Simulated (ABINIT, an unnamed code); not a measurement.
**Quasiparticle gap of InP (F-43m) in ABINIT**

How does a plane-wave GW calculation on InP (F-43m) run from the first input to the gap?

Main program and level: ABINIT 10.8.3; PBE and many-body steps on it, plane waves.

Report form: the programs' logs are mostly left out.

The database entry behind the starting cell differs from later determinations by our own check (0.1 to 0.3 % short, probably kX units), so it need not match the best structure at ambient conditions.

## Step 1: Set-up

It takes space group F-43m (No. 216, cubic). The conventional cell has a = 5.861 Å, b = 5.861 Å, c = 5.861 Å, α = 90.00°, β = 90.00°, γ = 90.00°. Nearest to In lie 4 P at 2.54 Å. P has 4 In at 2.54 Å nearest. Farther neighbours are not listed.

The cell and positions come from the Crystallography Open Database and are kept as given unless a step says otherwise.

## Step 2: Ground state

This step: ABINIT 10.8.3; DFT, PBE, plane waves, norm-conserving pseudopotentials.

The ground-state density comes first.

The input, run.abi:

```
acell 3*1.0 Angstrom
rprim 
  0.000000000000 2.930500000000 2.930500000000
  2.930500000000 -0.000000000000 2.930500000000
  2.930500000000 2.930500000000 0.000000000000
ntypat 2
znucl 49 15
natom 2
typat 1 2
xred 
  0.000000000000 0.000000000000 0.000000000000
  0.250000000000 0.250000000000 0.250000000000
pp_dirpath "pseudos"
pseudos "In.upf, P.upf"
ecut 33
ngkpt 6 6 6
nshiftk 1
shiftk 0 0 0
kptopt 1
chksymbreak 0
nband 18
occopt 1
tolvrs 1e-10
nstep 60
prtwf 0
optforces 0
optstress 0
indata_prefix "in"
outdata_prefix "out"
tmpdata_prefix "tmp"
```

Command:

```bash
> OMP_NUM_THREADS=1 mpirun -n 8 abinit run.abi > log
```

Run time: 10 s. Hardware: 8 MPI ranks of Intel Xeon Platinum 8259CL at 2.50GHz (Skylake/Cascade Lake), shared host; peak memory 0.73 GiB.

This step gave:

```
total energy               : -5615.9347 eV
gap                        : 0.7089 eV
k of the valence top       : 0, 0, 0
k of the conduction bottom : 0, 0, 0
least direct gap           : 0.7089 eV
```

The gap is direct, at Γ.

## Step 3: Bands along the symmetry lines

Levels along a band path, at the cheap level, show where the edges lie and whether the meshes to come will hold them.

The input, run.abi:

```
acell 3*1.0 Angstrom
rprim 
  0.000000000000 2.930500000000 2.930500000000
  2.930500000000 -0.000000000000 2.930500000000
  2.930500000000 2.930500000000 0.000000000000
ntypat 2
znucl 49 15
natom 2
typat 1 2
xred 
  0.000000000000 0.000000000000 0.000000000000
  0.250000000000 0.250000000000 0.250000000000
pp_dirpath "pseudos"
pseudos "In.upf, P.upf"
ecut 33
iscf -2
irdden 1
kptopt 0
nkpt 50
kpt 
  0.00000000 0.00000000 0.00000000
  -0.06250000 -0.06250000 0.00000000
  -0.12500000 -0.12500000 0.00000000
  -0.18750000 -0.18750000 0.00000000
  -0.25000000 -0.25000000 0.00000000
  -0.31250000 -0.31250000 0.00000000
  -0.37500000 -0.37500000 0.00000000
  -0.43750000 -0.43750000 0.00000000
  -0.50000000 -0.50000000 0.00000000
  -0.48437500 -0.48437500 0.03125000
  -0.46875000 -0.46875000 0.06250000
  -0.45312500 -0.45312500 0.09375000
  -0.43750000 -0.43750000 0.12500000
  -0.42187500 -0.42187500 0.15625000
  -0.40625000 -0.40625000 0.18750000
  -0.39062500 -0.39062500 0.21875000
  -0.37500000 -0.37500000 0.25000000
  -0.37500000 0.00000000 0.37500000
  -0.32812500 0.00000000 0.32812500
  -0.28125000 0.00000000 0.28125000
  -0.23437500 0.00000000 0.23437500
  -0.18750000 0.00000000 0.18750000
  -0.14062500 0.00000000 0.14062500
  -0.09375000 0.00000000 0.09375000
  -0.04687500 0.00000000 0.04687500
  0.00000000 0.00000000 0.00000000
  0.00000000 0.00000000 0.06250000
  0.00000000 0.00000000 0.12500000
  0.00000000 0.00000000 0.18750000
  0.00000000 0.00000000 0.25000000
  0.00000000 0.00000000 0.31250000
  0.00000000 0.00000000 0.37500000
  0.00000000 0.00000000 0.43750000
  -0.00000000 -0.00000000 0.50000000
  -0.06250000 -0.03125000 0.46875000
  -0.12500000 -0.06250000 0.43750000
  -0.18750000 -0.09375000 0.40625000
  -0.25000000 -0.12500000 0.37500000
  -0.31250000 -0.15625000 0.34375000
  -0.37500000 -0.18750000 0.31250000
  -0.43750000 -0.21875000 0.28125000
  -0.50000000 -0.25000000 0.25000000
  -0.50000000 -0.28125000 0.21875000
  -0.50000000 -0.31250000 0.18750000
  -0.50000000 -0.34375000 0.15625000
  -0.50000000 -0.37500000 0.12500000
  -0.50000000 -0.40625000 0.09375000
  -0.50000000 -0.43750000 0.06250000
  -0.50000000 -0.46875000 0.03125000
  -0.50000000 -0.50000000 0.00000000
istwfk *1
nband 20
nbdbuf 2
tolwfr 1e-08
nstep 40
prtwf 0
prtvol 0
indata_prefix "in"
outdata_prefix "out"
tmpdata_prefix "tmp"
```

Wall time 13 s (8 MPI ranks); peak memory 0.6 GiB.

Numbers from this step:

- gap: 0.7089 eV
- k of the valence top: 0, 0, 0
- k of the conduction bottom: 0, 0, 0
- least direct gap: 0.7089 eV

The gap is 0.709 eV, as in the run before at this level.

The electronic bands at the labelled points (eV, zero at the top of the highest filled band):

```
    point  band 10  band 11  band 12  band 13  band 14  band 15  band 16  band 17
        Γ   -11.52     0.00     0.00     0.00     0.71     4.09     4.09     4.09
  halfway   -10.62    -3.34    -1.41    -1.41     2.49     3.13     6.38     6.38
        X    -9.14    -5.75    -2.32    -2.32     1.76     2.27     9.23     9.58
  halfway    -9.13    -5.71    -2.75    -2.22     2.04     2.88     8.40     8.71
        U    -9.15    -5.61    -3.30    -1.94     2.36     4.39     7.51     7.55
jump to K    -9.15    -5.61    -3.30    -1.94     2.36     4.39     7.51     7.55
  halfway   -10.53    -3.80    -2.01    -0.57     2.84     4.69     4.99     5.22
        Γ   -11.52     0.00     0.00     0.00     0.71     4.09     4.09     4.09
  halfway   -10.84    -3.44    -0.56    -0.56     1.79     4.79     4.79     5.33
        L    -9.80    -5.73    -0.97    -0.97     1.50     4.80     4.80     7.12
  halfway    -9.48    -5.54    -2.69    -1.63     3.17     4.18     5.88     7.23
        W    -9.06    -5.60    -2.95    -2.91     4.29     4.38     5.57     6.21
  halfway    -9.10    -5.68    -2.65    -2.64     2.69     3.10     7.66     7.75
        X    -9.14    -5.75    -2.32    -2.32     1.76     2.27     9.23     9.58
```

## Step 4: Empty states on the mesh, 6×6×6 mesh, 118 bands

The sums over transitions need many empty states on a uniform mesh; this step solves for them.

The input, run.abi:

```
acell 3*1.0 Angstrom
rprim 
  0.000000000000 2.930500000000 2.930500000000
  2.930500000000 -0.000000000000 2.930500000000
  2.930500000000 2.930500000000 0.000000000000
ntypat 2
znucl 49 15
natom 2
typat 1 2
xred 
  0.000000000000 0.000000000000 0.000000000000
  0.250000000000 0.250000000000 0.250000000000
pp_dirpath "pseudos"
pseudos "In.upf, P.upf"
ecut 33
ngkpt 6 6 6
nshiftk 1
shiftk 0 0 0
kptopt 1
chksymbreak 0
irdden 1
istwfk *1
nband 118
prtvol 0
optdriver 6
gwr_task "HDIAGO"
paral_kgb 0
occopt 1
indata_prefix "in"
outdata_prefix "out"
tmpdata_prefix "tmp"
```

It took 54 s on 8 MPI ranks; peak memory 4.6 GiB.

Numbers from this step:

```yaml
gap: 0.7091 eV
k_of_the_valence_top: 0, 0, 0
k_of_the_conduction_bottom: 0, 0, 0
least_direct_gap: 0.7091 eV
k_points_computed: 16
lowest_point_of_the_top_converged_band_above_the_valence_top: 79.5708 eV
```

On this mesh the gap is 0.709 eV.

## Step 5: Screening, 6×6×6 mesh, 110 bands, screening to 149.7 eV

The RPA dielectric matrix is built and inverted for each q.

This step: RPA screening on PBE, plane waves, norm-conserving pseudopotentials.

Changes to run.abi since step 4:

```diff
@@ -20,10 +20,11 @@
 chksymbreak 0
-irdden 1
 istwfk *1
-nband 118
-prtvol 0
-optdriver 6
-gwr_task "HDIAGO"
-paral_kgb 0
 occopt 1
+irdwfk 1
+optdriver 3
+nband 110
+ecuteps 5.5
+inclvkb 2
+awtr 1
+symchi 1
 indata_prefix "in"
```

Wall time 2.5 min (8 MPI ranks); peak memory 2.4 GiB; 20 min of CPU time.

This step gave:

```
ε∞ with local fields, on this mesh, along the program's q direction : 20.33
the same without local fields                                       : 21.57
plasma frequency                                                    : 26.69 eV
plane waves in the screening matrix                                 : 181
```

Local fields lower ε∞ by 6 %.

## Step 6: Self-energy, 6×6×6 mesh, 110 bands, screening to 149.7 eV

The self-energy is evaluated for the states that the input lists, and the levels follow from it, in one-shot runs by the linearised quasiparticle equation.

This step: G0W0 on PBE, plane waves, norm-conserving pseudopotentials.

Changes to run.abi since step 5:

```diff
@@ -23,8 +23,15 @@
 irdwfk 1
-optdriver 3
+optdriver 4
 nband 110
+gwcalctyp 0
+ecutsigx 33
+symsigma 1
+nkptgw 1
+kptgw 
+  0.0000000000 0.0000000000 0.0000000000
+bdgw 
+  11 17
 ecuteps 5.5
-inclvkb 2
-awtr 1
-symchi 1
+irdscr 1
+ppmodel 1
 indata_prefix "in"
```

Wall time 7.8 s (8 MPI ranks); peak memory 1.6 GiB.

This step gave:

| Quantity | Value |
| --- | --- |
| G0W0 gap on the points computed | 1.389 eV |
| starting gap on the mesh | 0.7091 eV |
| k of the valence top | 0, 0, 0 |
| k of the conduction bottom | 0, 0, 0 |
| Z at the valence top | 0.777 |
| Z at the conduction bottom | 0.793 |
| least direct G0W0 gap on the computed points | 1.389 eV |

The gap on the mesh goes from 0.71 eV to 1.39 eV, a correction of +0.68 eV.

Limits: finite bands, cutoff and mesh; no spin-orbit coupling. v1 is the top filled band, c1 the lowest empty one. The levels before and after the correction (eV, zero at the valence-band top of each column):

```
           conduction bottom  valence top
Kohn-Sham               0.71         0.00
     G0W0               1.39         0.00
```

```
             level  energy (eV)
Kohn-Sham  Γ v3-v1        0.000
Kohn-Sham     Γ c1        0.709
Kohn-Sham  Γ c2-c4        4.087
     G0W0  Γ v3-v1        0.000
     G0W0     Γ c1        1.389
     G0W0  Γ c2-c4        4.856
```

## Step 7: Where the time went

Times are wall times on 8 MPI ranks of Intel Xeon Platinum 8259CL at 2.50GHz (Skylake/Cascade Lake), shared host, good to a factor of about two.

```
                          step     time  share  memory (GiB)
                  ground state     10 s    4 %          0.73
bands along the symmetry lines     13 s    6 %           0.6
      empty states on the mesh     54 s   23 %           4.6
                     screening  2.5 min   63 %           2.4
                   self-energy    7.8 s    3 %           1.6
```

## Step 8: Outcome

```yaml
pbe_gap: 0.71 eV, direct
g0w0_gap_on_the_mesh: 1.39 eV
gw_settings: 6×6×6 mesh, 110 bands, screening to 149.7 eV, Godby-Needs plasmon pole
known_limits: not at the basis limit; no spin-orbit coupling
```

**Reading.** G0W0 moves the gap on the mesh from 0.71 eV to 1.39 eV (+0.68 eV), with Z of 0.78 and 0.79 at the edges. Local fields lower the RPA ε∞ on this mesh from 21.57 to 20.33. Only 1 of the mesh's irreducible points was corrected, so a valley elsewhere could overtake. The dearest step here is «screening». Bands and cutoff are finite, so the gap is not at the basis limit. The miss can reach some tenths of an eV and take either sign; the mesh is an error of its own. In the G0W0 run levels were corrected at 1 k point alone, so a gap called «on the mesh» is the least over those, and an edge elsewhere would be missed. The many-body steps are scalar-relativistic: spin-orbit coupling is not in them.

[Paths, hosts, dates, memory and timing lines, banners, echoed tables and standing remarks are left out of the program output.]

[Logs are printed without paths, hosts, clocks, repeated set-up lines and the standing remarks that a program may print on its own settings, such as how far it seeks lower states.]

[Runs of the session that timed out or met a known fault of the program may be left out.]

[Hosts, paths, dates, database ids (printed as entryN), source tags and the programs' standing remarks are cut or masked in the printed files.]

[G0W0 gaps are taken among the corrected bands and points alone; a level outside them can change the order at an edge.]

[Where the unnamed code stands beside ABINIT at settings called matched, ABINIT's density can come from a denser mesh and the files from another edition; pairs whose starting gaps differed by over 0.03 eV were left out, so agreement reads better than it is.]
